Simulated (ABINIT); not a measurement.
Planning a run of ABINIT 10.8.3 on BiTeI (P3m1). The input:

```
acell 3*1.0 Angstrom
rprim 
  4.339000001720 -0.000000000399 0.000000000000
  -2.169500000514 3.757684228710 0.000000000000
  0.000000000000 0.000000000000 6.854000000000
ntypat 3
znucl 83 52 53
natom 3
typat 1 2 3
xred 
  -0.000000000000 -0.000000000000 0.921045105949
  0.666666666667 0.333333333333 0.674954292903
  0.333333333333 0.666666666667 0.223300591148
pp_dirpath "pseudos"
pseudos "Bi.upf, Te.upf, I.upf"
ecut 39
ngkpt 3 3 2
nshiftk 1
shiftk 0 0 0
kptopt 1
chksymbreak 0
istwfk *1
occopt 1
irdwfk 1
optdriver 4
nband 241
gwcalctyp 10
ecutsigx 39
symsigma 1
nkptgw 6
kptgw 
  0.0000000000 0.0000000000 0.0000000000
  0.3333333333 0.0000000000 0.0000000000
  0.3333333333 0.3333333333 0.0000000000
  0.0000000000 0.0000000000 0.5000000000
  0.3333333333 0.0000000000 0.5000000000
  0.3333333333 0.3333333333 0.5000000000
bdgw 
  24 36
  24 36
  24 36
  24 36
  24 36
  24 36
ecuteps 4.8
irdscr 1
ppmodel 1
irdqps 1
indata_prefix "in"
outdata_prefix "out"
tmpdata_prefix "tmp"
```

```sh
OMP_NUM_THREADS=1 mpirun -n 8 abinit run.abi > log
```

How long will it take on 8 MPI ranks of Arm Neoverse N1, shared host, and how much memory?

It took 4.8 min; on shared hardware allow 2.4 min to 9.5 min. Peak host memory was 3.3 GiB.

[Paths, hosts, dates, memory and timing lines, banners, echoed tables and standing remarks are left out of the program output.]

[Logs are printed without paths, hosts, clocks, repeated set-up lines and the standing remarks that a program may print on its own settings, such as how far it seeks lower states.]

[Runs of the session that timed out or met a known fault of the program may be left out.]

[Hosts, paths, dates, database ids (printed as entryN), source tags and the programs' standing remarks are cut or masked in the printed files.]

[G0W0 gaps are taken among the corrected bands and points alone; a level outside them can change the order at an edge.]

[Where the unnamed code stands beside ABINIT at settings called matched, ABINIT's density can come from a denser mesh and the files from another edition; pairs whose starting gaps differed by over 0.03 eV were left out, so agreement reads better than it is.]
